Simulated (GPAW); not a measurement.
Two runs on MgO2 (R-3m).

Symmetry: R-3m, No. 166, trigonal system. The conventional cell has a = 3.210 Å, b = 3.210 Å, c = 10.482 Å, α = 90.00°, β = 90.00°, γ = 120.00°. Nearest to Mg lie 6 O at 2.11 Å. O has 1 O at 1.49 Å and 3 Mg at 2.11 Å nearest. Farther neighbours and most contacts between anions are not listed.

```
Mg O
1.0
     1.60476    0.92651    3.49398
    -1.60476    0.92651    3.49398
     0.00000   -1.85302    3.49398
Mg O
1 2
Direct
  0.00000 0.00000 0.00000
  0.42879 0.42879 0.42879
  0.57121 0.57121 0.57121
```

The cell and positions are those that the Materials Project relaxed with its own functionals (PBE, PBE+U or r2SCAN), kept fixed.

The first (GPAW, G0W0 on LDA, PAW, 4×4×4 mesh, 93 bands, screening to 120 eV, Godby-Needs plasmon pole) moved the gap on the mesh from 2.20 eV to 5.24 eV.

Question: What gap does the second give (GPAW, G0W0 on LDA, extrapolated in the cutoff, PAW, 4×4×4 mesh, screening to 200 eV, Godby-Needs plasmon pole)?

5.36 eV, that is +0.12 eV from the first. 

These stock PAW sets were not made for GW.

In the G0W0, extrapolated in the cutoff run levels were corrected at 2 k points alone, so a gap called «on the mesh» is the least over those, and an edge elsewhere would be missed.

Measured cost of this study's runs, whether or not they are used above (GPAW, LDA, MgO2, 3 atoms, cutoff 600 eV), all on 4 MPI ranks of Arm Neoverse V2, shared host:

| run | k-mesh | bands | screening cutoff | frequencies | wall time |
| --- | --- | --- | --- | --- | --- |
| SCF | 8×8×8 | – | – | – | 9.2 s |
| states at fixed density | 4×4×4 | 210 | – | – | 9.5 s |
| G0W0 | 4×4×4 | 93 | 120 eV | plasmon pole | 32 s |
| G0W0 | 4×4×4 | – | 200 eV | plasmon pole | 2.3 min |

Each time is that of one step. Some steps read the files of earlier runs, which need not all be listed here.

[Paths, hosts, dates, memory and timing lines, banners, echoed tables and standing remarks are left out of the program output.]

[Logs are printed without paths, hosts, clocks, repeated set-up lines and the standing remarks that a program may print on its own settings, such as how far it seeks lower states.]

[Runs of the session that timed out or met a known fault of the program may be left out.]

[Hosts, paths, dates, database ids (printed as entryN), source tags and the programs' standing remarks are cut or masked in the printed files.]
